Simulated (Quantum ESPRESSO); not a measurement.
# GdB2: cost and accuracy of cutoff, mesh and threshold together

Two starts of GdB2 are run at each rung of cutoff, mesh and threshold together.

Method: PBE; plane waves with SSSP 1.3 efficiency PBE potentials, no spin-orbit coupling (settings of the first rung), in Quantum ESPRESSO 7.5.

Most raw output is cut from this account.

## Step 1: The starting structure

The structure is hexagonal, space group P6/mmm (No. 191). Conventional cell: a = 3.315 Å, b = 3.315 Å, c = 3.936 Å, α = 90.00°, β = 90.00°, γ = 120.00°. Gd has 12 B at 2.75 Å nearest. Nearest to B lie 3 B at 1.91 Å and 6 Gd at 2.75 Å. Farther neighbours are not listed.

The cell comes from the Crystallography Open Database.

## Step 2: Rung 1, start ferro +

pw.in reads:

```
&CONTROL
  calculation = 'scf'
  prefix = 'pwscf'
  outdir = './tmp'
  pseudo_dir = './pseudo'
  disk_io = 'nowf'
  tprnfor = .true.
  tstress = .true.
/
&SYSTEM
  ibrav = 0
  nat = 3
  ntyp = 2
  ecutwfc = 28
  ecutrho = 220
  nbnd = 23
  occupations = 'smearing'
  smearing = 'fd'
  degauss = 0.00367493
  nspin = 2
  starting_magnetization(1) = 0.3889
  starting_magnetization(2) = 0
/
&ELECTRONS
  conv_thr = 3d-06
  electron_maxstep = 150
  mixing_beta = 0.3
/
ATOMIC_SPECIES
Gd    157.2500 Gd.paw.z_18.atompaw.wentzcovitch.v1.2.upf
B      10.8100 b_pbe_v1.4.uspp.F.UPF
CELL_PARAMETERS angstrom
   3.3150000000    0.0000000000    0.0000000000
  -1.6575000000    2.8708742135    0.0000000000
   0.0000000000    0.0000000000    3.9360000000
ATOMIC_POSITIONS crystal
Gd      0.0000000000    0.0000000000    0.0000000000
B       0.3333333333    0.6666666667    0.5000000000
B       0.6666666667    0.3333333333    0.5000000000
K_POINTS automatic
4 4 4 0 0 0
```

On the command line:

```bash
> OMP_NUM_THREADS=1 mpirun -n 2 pw.x -nk 2 -in pw.in > pw.out
```

Elapsed: 21 s, on 2 MPI ranks of Arm Neoverse V1, shared host; peak memory 0.25 GiB.

Spin moment in the atom's sphere by atom:

```tsv
atom	spin moment in the atom's sphere (μB)
Gd1	6.96
B2	-0.02
B3	-0.02
```

Read from the output:

```yaml
magnetization: 7.153 μB
final_state: ferromagnetic
```

## Step 3: Rung 1, start antiferro q=(0,0,1/2) +-

The wavevector q is in fractions of the reciprocal vectors of the crystal's primitive cell, as the cells of these inputs are built from it; moments change sign between cells as cos(2π q·R).

pw.in reads:

```
&CONTROL
  calculation = 'scf'
  prefix = 'pwscf'
  outdir = './tmp'
  pseudo_dir = './pseudo'
  disk_io = 'nowf'
  tprnfor = .true.
  tstress = .true.
/
&SYSTEM
  ibrav = 0
  nat = 6
  ntyp = 3
  ecutwfc = 28
  ecutrho = 220
  nbnd = 34
  occupations = 'smearing'
  smearing = 'fd'
  degauss = 0.00367493
  nspin = 2
  starting_magnetization(1) = 0.3889
  starting_magnetization(2) = -0.3889
  starting_magnetization(3) = 0
/
&ELECTRONS
  conv_thr = 6d-06
  electron_maxstep = 150
  mixing_beta = 0.3
/
ATOMIC_SPECIES
Gd1   157.2500 Gd.paw.z_18.atompaw.wentzcovitch.v1.2.upf
Gd2   157.2500 Gd.paw.z_18.atompaw.wentzcovitch.v1.2.upf
B      10.8100 b_pbe_v1.4.uspp.F.UPF
CELL_PARAMETERS angstrom
   3.3150000000    0.0000000000    0.0000000000
  -1.6575000000    2.8708742135    0.0000000000
   0.0000000000    0.0000000000    7.8720000000
ATOMIC_POSITIONS crystal
Gd1     0.0000000000    0.0000000000    0.0000000000
Gd2     0.0000000000    0.0000000000    0.5000000000
B       0.3333333333    0.6666666667    0.2500000000
B       0.3333333333    0.6666666667    0.7500000000
B       0.6666666667    0.3333333333    0.2500000000
B       0.6666666667    0.3333333333    0.7500000000
K_POINTS automatic
4 4 2 0 0 0
```

Run time: 62 s. Hardware: 2 MPI ranks; peak memory 0.42 GiB; 2.1 min of CPU time.

Spin moment in the atom's sphere by atom:

```tsv
atom	spin moment in the atom's sphere (μB)
Gd1	6.94
Gd2	-6.95
B3	0.00
B4	0.00
B5	0.00
B6	0.00
```

Read from the output:

| Item | Value |
| --- | --- |
| magnetization | -0.022 μB |
| final state | antiferromagnetic |

## Step 4: Rung 2, start ferro +

pw.in reads:

```
&CONTROL
  calculation = 'scf'
  prefix = 'pwscf'
  outdir = './tmp'
  pseudo_dir = './pseudo'
  disk_io = 'nowf'
  tprnfor = .true.
  tstress = .true.
/
&SYSTEM
  ibrav = 0
  nat = 3
  ntyp = 2
  ecutwfc = 38
  ecutrho = 300
  nbnd = 23
  occupations = 'smearing'
  smearing = 'fd'
  degauss = 0.00367493
  nspin = 2
  starting_magnetization(1) = 0.3889
  starting_magnetization(2) = 0
/
&ELECTRONS
  conv_thr = 3d-07
  electron_maxstep = 150
  mixing_beta = 0.3
/
ATOMIC_SPECIES
Gd    157.2500 Gd.paw.z_18.atompaw.wentzcovitch.v1.2.upf
B      10.8100 b_pbe_v1.4.uspp.F.UPF
CELL_PARAMETERS angstrom
   3.3150000000    0.0000000000    0.0000000000
  -1.6575000000    2.8708742135    0.0000000000
   0.0000000000    0.0000000000    3.9360000000
ATOMIC_POSITIONS crystal
Gd      0.0000000000    0.0000000000    0.0000000000
B       0.3333333333    0.6666666667    0.5000000000
B       0.6666666667    0.3333333333    0.5000000000
K_POINTS automatic
6 6 6 0 0 0
```

Run time: 29 s. Hardware: 2 MPI ranks; peak memory 0.35 GiB.

Read from the output:

- magnetization: 7.228 μB
- final state: ferromagnetic
- largest moment: 6.980 μB

## Step 5: Rung 2, start antiferro q=(0,0,1/2) +-

pw.in reads:

```
&CONTROL
  calculation = 'scf'
  prefix = 'pwscf'
  outdir = './tmp'
  pseudo_dir = './pseudo'
  disk_io = 'nowf'
  tprnfor = .true.
  tstress = .true.
/
&SYSTEM
  ibrav = 0
  nat = 6
  ntyp = 3
  ecutwfc = 38
  ecutrho = 300
  nbnd = 34
  occupations = 'smearing'
  smearing = 'fd'
  degauss = 0.00367493
  nspin = 2
  starting_magnetization(1) = 0.3889
  starting_magnetization(2) = -0.3889
  starting_magnetization(3) = 0
/
&ELECTRONS
  conv_thr = 6d-07
  electron_maxstep = 150
  mixing_beta = 0.3
/
ATOMIC_SPECIES
Gd1   157.2500 Gd.paw.z_18.atompaw.wentzcovitch.v1.2.upf
Gd2   157.2500 Gd.paw.z_18.atompaw.wentzcovitch.v1.2.upf
B      10.8100 b_pbe_v1.4.uspp.F.UPF
CELL_PARAMETERS angstrom
   3.3150000000    0.0000000000    0.0000000000
  -1.6575000000    2.8708742135    0.0000000000
   0.0000000000    0.0000000000    7.8720000000
ATOMIC_POSITIONS crystal
Gd1     0.0000000000    0.0000000000    0.0000000000
Gd2     0.0000000000    0.0000000000    0.5000000000
B       0.3333333333    0.6666666667    0.2500000000
B       0.3333333333    0.6666666667    0.7500000000
B       0.6666666667    0.3333333333    0.2500000000
B       0.6666666667    0.3333333333    0.7500000000
K_POINTS automatic
6 6 3 0 0 0
```

Wall time 87 s (2 MPI ranks); peak memory 0.61 GiB.

Numbers from this step:

```
magnetization  : 0.01 μB
final state    : antiferromagnetic
largest moment : 6.943 μB
```

## Step 6: Rung 3, start ferro +

pw.in reads:

```
&CONTROL
  calculation = 'scf'
  prefix = 'pwscf'
  outdir = './tmp'
  pseudo_dir = './pseudo'
  disk_io = 'nowf'
  tprnfor = .true.
  tstress = .true.
/
&SYSTEM
  ibrav = 0
  nat = 3
  ntyp = 2
  ecutwfc = 50
  ecutrho = 400
  nbnd = 23
  occupations = 'smearing'
  smearing = 'fd'
  degauss = 0.00367493
  nspin = 2
  starting_magnetization(1) = 0.3889
  starting_magnetization(2) = 0
/
&ELECTRONS
  conv_thr = 6d-09
  electron_maxstep = 150
  mixing_beta = 0.3
/
ATOMIC_SPECIES
Gd    157.2500 Gd.paw.z_18.atompaw.wentzcovitch.v1.2.upf
B      10.8100 b_pbe_v1.4.uspp.F.UPF
CELL_PARAMETERS angstrom
   3.3150000000    0.0000000000    0.0000000000
  -1.6575000000    2.8708742135    0.0000000000
   0.0000000000    0.0000000000    3.9360000000
ATOMIC_POSITIONS crystal
Gd      0.0000000000    0.0000000000    0.0000000000
B       0.3333333333    0.6666666667    0.5000000000
B       0.6666666667    0.3333333333    0.5000000000
K_POINTS automatic
10 10 10 0 0 0
```

The job ended after 81 s (2 MPI ranks; peak memory 0.54 GiB).

This step gave:

| Property | Result |
| --- | --- |
| magnetization | 7.211 μB |
| final state | ferromagnetic |
| largest moment | 6.971 μB |

## Step 7: Rung 3, start antiferro q=(0,0,1/2) +-

pw.in reads:

```
&CONTROL
  calculation = 'scf'
  prefix = 'pwscf'
  outdir = './tmp'
  pseudo_dir = './pseudo'
  disk_io = 'nowf'
  tprnfor = .true.
  tstress = .true.
/
&SYSTEM
  ibrav = 0
  nat = 6
  ntyp = 3
  ecutwfc = 50
  ecutrho = 400
  nbnd = 34
  occupations = 'smearing'
  smearing = 'fd'
  degauss = 0.00367493
  nspin = 2
  starting_magnetization(1) = 0.3889
  starting_magnetization(2) = -0.3889
  starting_magnetization(3) = 0
/
&ELECTRONS
  conv_thr = 1.2d-08
  electron_maxstep = 150
  mixing_beta = 0.3
/
ATOMIC_SPECIES
Gd1   157.2500 Gd.paw.z_18.atompaw.wentzcovitch.v1.2.upf
Gd2   157.2500 Gd.paw.z_18.atompaw.wentzcovitch.v1.2.upf
B      10.8100 b_pbe_v1.4.uspp.F.UPF
CELL_PARAMETERS angstrom
   3.3150000000    0.0000000000    0.0000000000
  -1.6575000000    2.8708742135    0.0000000000
   0.0000000000    0.0000000000    7.8720000000
ATOMIC_POSITIONS crystal
Gd1     0.0000000000    0.0000000000    0.0000000000
Gd2     0.0000000000    0.0000000000    0.5000000000
B       0.3333333333    0.6666666667    0.2500000000
B       0.3333333333    0.6666666667    0.7500000000
B       0.6666666667    0.3333333333    0.2500000000
B       0.6666666667    0.3333333333    0.7500000000
K_POINTS automatic
10 10 5 0 0 0
```

It took 3.7 min on 2 MPI ranks; peak memory 0.96 GiB; 7.4 min of CPU time.

This step gave:

* magnetization: 0 μB
* final state: antiferromagnetic
* largest moment: 6.944 μB

## Step 8: Rung 4, start ferro +

pw.in reads:

```
&CONTROL
  calculation = 'scf'
  prefix = 'pwscf'
  outdir = './tmp'
  pseudo_dir = './pseudo'
  disk_io = 'nowf'
  tprnfor = .true.
  tstress = .true.
/
&SYSTEM
  ibrav = 0
  nat = 3
  ntyp = 2
  ecutwfc = 65
  ecutrho = 520
  nbnd = 23
  occupations = 'smearing'
  smearing = 'fd'
  degauss = 0.00367493
  nspin = 2
  starting_magnetization(1) = 0.3889
  starting_magnetization(2) = 0
/
&ELECTRONS
  conv_thr = 3d-10
  electron_maxstep = 150
  mixing_beta = 0.3
/
ATOMIC_SPECIES
Gd    157.2500 Gd.paw.z_18.atompaw.wentzcovitch.v1.2.upf
B      10.8100 b_pbe_v1.4.uspp.F.UPF
CELL_PARAMETERS angstrom
   3.3150000000    0.0000000000    0.0000000000
  -1.6575000000    2.8708742135    0.0000000000
   0.0000000000    0.0000000000    3.9360000000
ATOMIC_POSITIONS crystal
Gd      0.0000000000    0.0000000000    0.0000000000
B       0.3333333333    0.6666666667    0.5000000000
B       0.6666666667    0.3333333333    0.5000000000
K_POINTS automatic
12 12 12 0 0 0
```

Run time: 3.5 min. Hardware: 2 MPI ranks; peak memory 0.83 GiB.

This step gave:

| Quantity | Value |
| --- | --- |
| magnetization | 7.22 μB |
| final state | ferromagnetic |
| largest moment | 6.975 μB |

## Step 9: Rung 4, start antiferro q=(0,0,1/2) +-

pw.in reads:

```
&CONTROL
  calculation = 'scf'
  prefix = 'pwscf'
  outdir = './tmp'
  pseudo_dir = './pseudo'
  disk_io = 'nowf'
  tprnfor = .true.
  tstress = .true.
/
&SYSTEM
  ibrav = 0
  nat = 6
  ntyp = 3
  ecutwfc = 65
  ecutrho = 520
  nbnd = 34
  occupations = 'smearing'
  smearing = 'fd'
  degauss = 0.00367493
  nspin = 2
  starting_magnetization(1) = 0.3889
  starting_magnetization(2) = -0.3889
  starting_magnetization(3) = 0
/
&ELECTRONS
  conv_thr = 6d-10
  electron_maxstep = 150
  mixing_beta = 0.3
/
ATOMIC_SPECIES
Gd1   157.2500 Gd.paw.z_18.atompaw.wentzcovitch.v1.2.upf
Gd2   157.2500 Gd.paw.z_18.atompaw.wentzcovitch.v1.2.upf
B      10.8100 b_pbe_v1.4.uspp.F.UPF
CELL_PARAMETERS angstrom
   3.3150000000    0.0000000000    0.0000000000
  -1.6575000000    2.8708742135    0.0000000000
   0.0000000000    0.0000000000    7.8720000000
ATOMIC_POSITIONS crystal
Gd1     0.0000000000    0.0000000000    0.0000000000
Gd2     0.0000000000    0.0000000000    0.5000000000
B       0.3333333333    0.6666666667    0.2500000000
B       0.3333333333    0.6666666667    0.7500000000
B       0.6666666667    0.3333333333    0.2500000000
B       0.6666666667    0.3333333333    0.7500000000
K_POINTS automatic
12 12 6 0 0 0
```

Elapsed: 9.1 min, on 2 MPI ranks; peak memory 1.5 GiB.

This step gave:

* magnetization: 0 μB
* final state: antiferromagnetic
* largest moment: 6.934 μB

## Step 10: An input with a fault

As a test, an input with a fault in it is run.

pw.in reads:

```
&CONTROL
  calculation = 'scf'
  prefix = 'pwscf'
  outdir = './tmp'
  pseudo_dir = './pseudo'
  disk_io = 'nowf'
  tprnfor = .true.
  tstress = .true.
/
&SYSTEM
  ibrav = 0
  nat = 3
  ntyp = 2
  ecutwfc = 50
  ecutrho = 400
  nbnd = 23
  occupations = 'smearing'
  smearing = 'fd'
  degauss = 0.00367493
  nspin = 2
  starting_magnetization(1) = 0.3889
  starting_magnetization(2) = 0
/
&ELECTRONS
  conv_thr = 6d-09
  electron_maxstep = 60
  mixing_beta = 0.3
/
ATOMIC_SPECIES
Gd    157.2500 Gd.paw.z_18.atompaw.wentzcovitch.v1.2.upf
B      10.8100 b_pbe_v1.4.uspp.F.UPF
CELL_PARAMETERS angstrom
   3.3150000000    0.0000000000    0.0000000000
  -1.6575000000    2.8708742135    0.0000000000
   0.0000000000    0.0000000000    3.9360000000
ATOMIC_POSITIONS crystal
Gd      0.0000000000    0.0000000000    0.0000000000
B       0.3333333333    0.6666666667    0.5000000000
B       0.6666666667    0.3333333333    0.5000000000
K_POINTS automatic
12 12 12 0 0 0
HUBBARD {ortho-atomic}
U Gd-6f 5.0
```

Wall time 0.72 s (2 MPI ranks); peak memory 0.05 GiB.

The program refused the input before any cycle.

The program's message: “determine_hubbard_occ (1): Mismatch between the requested and available manifolds”

The fault put into the input: a U on a shell that the file lacks.

## Step 11: Side by side

Ladder, by row:

```tsv
rung	cutoff (eV)	mesh	state from the first start	state from the second start	second less first (meV a seeded atom)	moment, first (μB)	moment, second (μB)	CPU time (s)
1	381	4x4x4	ferromagnetic	antiferromagnetic	26.21	6.956	6.952	166.7
2	517	6x6x6	ferromagnetic	antiferromagnetic	18.71	6.98	6.943	232.3
3	680	10x10x10	ferromagnetic	antiferromagnetic	10.59	6.971	6.944	603.2
4	884	12x12x12	ferromagnetic	antiferromagnetic	11.26	6.975	6.934	1522
```

## Step 12: Results

```
range of the largest moment, first start             : 6.96 to 6.98 μB; second start 6.93 to 6.95 μB
range of CPU time                                    : 2.8 min to 25 min
range of the energy difference                       : 10.6 to 26.2 meV a seeded atom
first rung that agrees with the last (margins below) : 3
```

What this shows: From rung 3 on the states are those of the last rung, the moments stay within 0.05 μB of it and the difference within 1 meV; rung 3 took 40 % of its CPU time. The 4f shell is half filled, so the spin-only picture is fair. Without a U the 4f states are treated as itinerant, which they seldom are.

[Logs and program files are shortened in this print: banners, set-up blocks, solver, clock and traceback lines can be left out without a mark of their own.]

[Logs are printed without paths, hosts, clocks, repeated set-up lines and the standing remarks that a program may print on its own settings, such as how far it seeks lower states.]

[Hosts, paths, dates, database ids (printed as entryN), source tags and the programs' standing remarks are cut or masked in the printed files.]

[Where a cell is said to come from a database of computed structures, the database is the Materials Project.]
